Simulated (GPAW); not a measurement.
## How little is enough? Convergence of the optics of KI

Which mesh, basis and number of bands does the spectrum of KI need?

Method: DFT, PBE, plane-wave PAW (GPAW data sets), scalar-relativistic, RPA, optical limit, in GPAW 26.7.0.

This is a report of a sequence of runs, with most program output left out.

## 1. Starting point

The structure is cubic, space group Fm-3m (No. 225). Conventional cell: a = 7.066 Å, b = 7.066 Å, c = 7.066 Å, α = 90.00°, β = 90.00°, γ = 90.00°. Nearest to I lie 6 K at 3.53 Å. K has 6 I at 3.53 Å nearest. Farther neighbours and most contacts between anions are not listed.

As a file:

```cif
data_structure
_symmetry_space_group_name_H-M 'P 1'
_symmetry_Int_Tables_number 1
_cell_length_a 4.9961
_cell_length_b 4.9961
_cell_length_c 4.9961
_cell_angle_alpha 60.000
_cell_angle_beta 60.000
_cell_angle_gamma 60.000
_cell_volume 88.18
loop_
_atom_site_label
_atom_site_type_symbol
_atom_site_fract_x
_atom_site_fract_y
_atom_site_fract_z
_atom_site_occupancy
I1 I 0.50000 0.50000 0.50000 1
K2 K 0.00000 0.00000 0.00000 1
```

## 2. Ground state

The self-consistent density comes first; it also tells whether there is a gap, which decides the occupations and the need for a Drude term.

Contents of gs.py:

```python
from ase import Atoms
from ase.dft.bandgap import bandgap
from gpaw import GPAW, PW, FermiDirac

atoms = Atoms(['I', 'K'],
              cell=[[0.000000000000, 3.532775000000, 3.532775000000],
                    [3.532775000000, 0.000000000000, 3.532775000000],
                    [3.532775000000, 3.532775000000, 0.000000000000]],
              scaled_positions=[[0.500000000000, 0.500000000000, 0.500000000000],
                                [0.000000000000, 0.000000000000, 0.000000000000]],
              pbc=[True, True, True])
atoms.calc = GPAW(mode=PW(500), xc='PBE', kpts={'size': (6, 6, 6), 'gamma': True},
                  occupations=FermiDirac(0.05), maxiter=150, txt='gs.txt')
print('energy (eV)', atoms.get_potential_energy())
print('Fermi level (eV)', atoms.calc.get_fermi_level())
print('valence electrons', atoms.calc.get_number_of_electrons())
print('gap (eV)', bandgap(atoms.calc, output=None)[0])
print('direct gap (eV)', bandgap(atoms.calc, direct=True, output=None)[0])
atoms.calc.write('gs.gpw')
```

Launch:

```bash
> OMP_NUM_THREADS=1 python gs.py
```

The job ended after 6.4 s (1 thread of Arm Neoverse V2, shared host; peak memory 0.15 GiB).

There is a gap, 3.98 eV on this mesh (points off the mesh can give less), so no carriers' term is needed.

## 3. Bands for the response

The response needs many more empty bands than the density does.

Contents of nscf.py:

```python
from ase.dft.bandgap import bandgap
from gpaw import GPAW, FermiDirac

calc = GPAW('gs.gpw').fixed_density(kpts={'size': (9, 9, 9), 'gamma': True}, nbands=82, convergence={'bands': 76},
                                    occupations=FermiDirac(0.001), txt='nscf.txt')
print('gap (eV)', bandgap(calc, output=None)[0])
print('direct gap (eV)', bandgap(calc, direct=True, output=None)[0])
print('top band over the Fermi level (eV)', min(calc.get_eigenvalues(kpt=k)[75] for k in range(len(calc.get_ibz_k_points()))) - calc.get_fermi_level())
calc.write('full.gpw', mode='all')
```

Launch:

```bash
> OMP_NUM_THREADS=1 python nscf.py
```

Elapsed: 3.6 min, on 1 thread; peak memory 0.27 GiB.

## 4. Dielectric function, RPA

Local fields let the induced charge screen the field inside the cell, which as a rule lowers ε, most along directions where the density is uneven.

Contents of df.py:

```python
from gpaw.response.df import DielectricFunction

df = DielectricFunction('full.gpw', frequencies={'type': 'nonlinear', 'domega0': 0.03, 'omega2': 8},
                        ecut=60,
                        eta=0.15,
                        nbands=76,
                        txt='df.txt')
for direction in ['x']:
    df.get_dielectric_function(xc='RPA', direction=direction, filename=f'df_{direction}.csv')
```

Launch:

```bash
> OMP_NUM_THREADS=1 python df.py
```

It took 19 s on 1 thread; peak memory 0.41 GiB.

Values under the direct gap are tails of Lorentzian lines. The Im ε, E ∥ x by photon energy; read off at these points:

```tsv
photon energy (eV)	Im ε, E ∥ x
0.00	0
0.50	0.00431
1.00	0.00897
1.50	0.0144
2.00	0.0213
2.50	0.0310
3.00	0.0465
3.50	0.0791
4.00	0.232
4.50	0.605
5.00	1.12
5.50	1.81
6.00	3.18
6.33	3.61
6.50	3.17
7.00	2.00
7.50	2.14
8.00	2.74
8.50	2.39
9.00	2.51
9.50	2.80
10.00	1.60
10.50	0.802
11.00	1.03
11.50	0.572
12.00	0.334
12.50	0.463
13.00	0.601
13.50	1.01
14.00	0.949
14.50	1.05
```

## 5. K-mesh of the sum at mesh points

A plain sum over mesh points converges slowly, because sharp features of the joint density of states are sampled at few places.

df.py, as its differences from that of step 4:

```diff
@@ -5,3 +5,3 @@
                         eta=0.15,
-                        nbands=76,
+                        nbands=50,
                         txt='df.txt')
```

Each run of this series follows a band step on its own mesh, and only the first axis is run.

```tsv
k-mesh of the sum at mesh points	electronic dielectric constant ε∞, mean over x, y and z (by symmetry where fewer were run)	against the last (%)	curve against the last (%)	time	memory (GiB)
4×4×4	2.625	+0.74	24.6	28 s	0.39
5×5×5	2.608	+0.07	16.6	33 s	0.39
6×6×6	2.605	-0.05	10.9	52 s	0.4
9×9×9	2.606	+0.00	0.0	3.9 min	0.41
```

The curve's departure is the area between Im ε of a run and of the last, over the area under the last, as far as both reach. Times are for 1 thread of Arm Neoverse V2, shared host, the bands' step included.

The Im ε has structure finer than the step of the table below, so its rows give means over 0.25 eV, whole bins alone (the curve runs from 0 to 15.0 eV). Peaks (eV: height): 4×4×4 3.980: 0.798, 5.318: 2.72, 6.073: 4.11, 7.381: 3.16, 7.907: 2.96, 8.959: 4.10, 14.220: 1.75; 6×6×6 4.793: 1.19, 5.715: 3.13, 6.334: 3.64, 6.765: 3.23, 8.087: 2.94, 9.483: 2.99, 10.881: 1.22; 9×9×9 6.334: 3.61, 7.966: 2.75, 9.483: 2.80, 14.493: 1.06.

The runs together. Table of Im ε by photon energy; means over each step:

```tsv
photon energy (eV)	4×4×4	6×6×6	9×9×9
0.25	0.00226	0.00214	0.00214
0.50	0.00456	0.00433	0.00432
0.75	0.00697	0.00660	0.00658
1.00	0.00954	0.00901	0.00899
1.25	0.0123	0.0116	0.0116
1.50	0.0154	0.0145	0.0144
1.75	0.0190	0.0177	0.0177
2.00	0.0232	0.0215	0.0214
2.25	0.0283	0.0259	0.0257
2.50	0.0347	0.0313	0.0310
2.75	0.0434	0.0382	0.0378
3.00	0.0561	0.0475	0.0467
3.25	0.0778	0.0614	0.0593
3.50	0.127	0.0867	0.0800
3.75	0.320	0.161	0.126
4.00	0.678	0.295	0.231
4.25	0.327	0.266	0.468
4.50	0.256	0.550	0.606
4.75	0.371	1.13	0.705
5.00	0.875	0.874	1.07
5.25	2.37	0.884	1.08
5.50	2.53	1.90	1.81
5.75	2.40	2.91	2.51
6.00	3.59	2.57	3.14
6.25	2.67	3.43	3.55
6.50	2.16	3.00	3.19
6.75	1.74	3.10	2.58
7.00	1.64	2.57	2.04
7.25	2.55	1.92	2.09
7.50	2.84	1.82	2.15
7.75	2.56	2.19	2.43
8.00	2.83	2.71	2.68
8.25	2.23	2.53	2.32
8.50	2.08	2.05	2.36
8.75	2.95	2.47	2.36
9.00	3.58	2.66	2.53
9.25	2.22	2.70	2.75
9.50	2.28	2.83	2.75
9.75	1.90	2.27	2.39
10.00	1.56	1.67	1.63
10.25	1.23	1.12	1.09
10.50	1.00	0.776	0.826
10.75	0.923	1.00	0.964
11.00	1.02	1.08	1.02
11.25	1.02	0.720	0.803
11.50	0.516	0.564	0.578
11.75	0.435	0.472	0.419
12.00	0.357	0.340	0.339
12.25	0.247	0.342	0.388
12.50	0.291	0.452	0.463
12.75	0.358	0.526	0.528
13.00	0.591	0.580	0.612
13.25	0.743	0.728	0.780
13.50	0.827	1.01	0.976
13.75	1.28	1.14	0.963
14.00	1.28	1.01	0.951
14.25	1.55	0.939	0.983
14.50	0.813	0.819	0.990
14.75	0.517	0.675	0.719
```

Even the cheapest run, 4×4×4, lies within 1 % of the last. The curve still moves by 11 % between the last two runs.

## 6. Number of bands

Each empty band adds transitions at higher energy and a little to the static response.

df.py, as its differences from that of step 5:

```diff
@@ -5,3 +5,3 @@
                         eta=0.15,
-                        nbands=50,
+                        nbands=13,
                         txt='df.txt')
```

The other runs of the series differ from it in this setting alone.

```tsv
number of bands	electronic dielectric constant ε∞, mean over x, y and z (by symmetry where fewer were run)	against the last (%)	time	memory (GiB)
13 bands	2.446	-6.14	3.7 min	0.35
18 bands	2.578	-1.09	3.7 min	0.36
28 bands	2.597	-0.33	3.7 min	0.37
49 bands	2.603	-0.10	3.8 min	0.4
76 bands	2.606	+0.00	3.9 min	0.41
```

Times are for 1 thread of Arm Neoverse V2, shared host, the bands' step included.

The runs together. Table of Im ε by photon energy; read off at these points:

```tsv
photon energy (eV)	13 bands	28 bands	76 bands
0.0	0	0	0
0.2	0.00171	0.00170	0.00171
0.4	0.00345	0.00341	0.00344
0.6	0.00522	0.00517	0.00521
0.8	0.00707	0.00700	0.00704
1.0	0.00901	0.00892	0.00897
1.2	0.0111	0.0110	0.0110
1.4	0.0133	0.0132	0.0132
1.6	0.0157	0.0156	0.0157
1.8	0.0184	0.0182	0.0183
2.0	0.0214	0.0212	0.0213
2.2	0.0248	0.0246	0.0248
2.4	0.0288	0.0286	0.0287
2.6	0.0335	0.0333	0.0335
2.8	0.0393	0.0390	0.0392
3.0	0.0465	0.0462	0.0465
3.2	0.0560	0.0558	0.0561
3.4	0.0695	0.0693	0.0697
3.6	0.0913	0.0912	0.0917
3.8	0.138	0.138	0.138
```

From 28 bands on, the result stays within 1 % of the last run, at 96 % of its time.

## 7. Local-field cutoff

This series holds local fields. The dielectric matrix grows with this cutoff, and its cost grows faster.

Contents of df.py:

```python
from gpaw.response.df import DielectricFunction

df = DielectricFunction('full.gpw', frequencies={'type': 'nonlinear', 'domega0': 0.03, 'omega2': 8},
                        ecut=10,
                        eta=0.15,
                        nbands=76,
                        txt='df.txt')
for direction in ['x']:
    df.get_dielectric_function(xc='RPA', direction=direction, filename=f'df_{direction}.csv')
```

The other runs of the series differ from it in this setting alone.

```tsv
local-field cutoff	electronic dielectric constant ε∞, mean over x, y and z (by symmetry where fewer were run)	against the last (%)	main peak (eV)	curve against the last (%)	time	memory (GiB)
10 eV	2.965	+13.89	6.19	29.0	3.8 min	0.23
20 eV	2.688	+3.23	6.26	9.4	3.8 min	0.24
40 eV	2.617	+0.50	6.31	1.3	3.9 min	0.31
60 eV	2.606	+0.08	6.31	0.5	3.9 min	0.41
100 eV	2.604	+0.01	6.31	0.0	4 min	1
150 eV	2.604	+0.00	6.31	0.0	4.4 min	2.9
```

Times are for 1 thread of Arm Neoverse V2, shared host, the bands' step included.

The runs together. Im ε against photon energy; read off at these points:

```tsv
photon energy (eV)	10 eV	60 eV	150 eV
0.00	0	0	0
0.50	0.00526	0.00431	0.00430
1.00	0.0109	0.00897	0.00896
1.50	0.0176	0.0144	0.0144
2.00	0.0259	0.0213	0.0213
2.50	0.0376	0.0310	0.0309
3.00	0.0561	0.0465	0.0464
3.50	0.0944	0.0791	0.0788
4.00	0.266	0.232	0.230
4.50	0.685	0.605	0.602
5.00	1.33	1.12	1.11
5.50	2.46	1.81	1.79
6.00	4.07	3.18	3.17
6.18	4.22	3.49	3.49
6.33	4.04	3.61	3.62
6.50	3.40	3.17	3.18
7.00	2.22	2.00	2.01
7.50	2.58	2.14	2.14
8.00	3.48	2.74	2.73
8.50	3.10	2.39	2.37
9.00	3.23	2.51	2.49
9.22	3.46	2.77	2.76
9.50	3.02	2.80	2.80
10.00	1.41	1.60	1.63
10.50	1.00	0.802	0.805
10.88	1.48	1.07	1.07
11.00	1.39	1.03	1.02
11.50	0.828	0.572	0.572
12.00	0.614	0.334	0.335
12.50	1.20	0.463	0.460
13.00	1.42	0.601	0.596
13.50	1.98	1.01	1.00
14.00	1.43	0.949	0.943
14.50	0.977	1.05	1.06
```

From 40 eV on, the result stays within 1 % of the last run, at 87 % of its time. The whole curve is within 5 % from 40 eV on.

## 8. What came out

* k-mesh of the sum at mesh points: 4×4×4 (2.625, 28 s)
* number of bands: 28 bands (2.597, 3.7 min)
* local-field cutoff: 40 eV (2.617, 3.9 min)

**Reading.** Settings that hold the static response within 1 %: local-field cutoff: 40 eV; number of bands: 28 bands; k-mesh of the sum at mesh points: 4×4×4. The static response is most sensitive to the local-field cutoff, where the cheapest run is off by 13.9 %. For the whole curve within 5 %: local-field cutoff: 40 eV. Converging each setting alone doesn't prove that they hold together. Convergence concerns the numerics only. Excitons and phonon-assisted transitions are missing; PBE gaps are as a rule too small, which pulls the onset down and ε∞ up. Spin-orbit coupling is left out although heavy atoms are present. The sum runs over mesh points, so small or evenly spaced maxima can still be ripples of the mesh.

[Machine, clock and banner lines and Python warnings are left out of the logs.]

[Logs are printed without paths, hosts, clocks, repeated set-up lines and the standing remarks that a program may print on its own settings, such as how far it seeks lower states.]

[Hosts, paths, dates, database ids (printed as entryN), source tags and the programs' standing remarks are cut or masked in the printed files.]
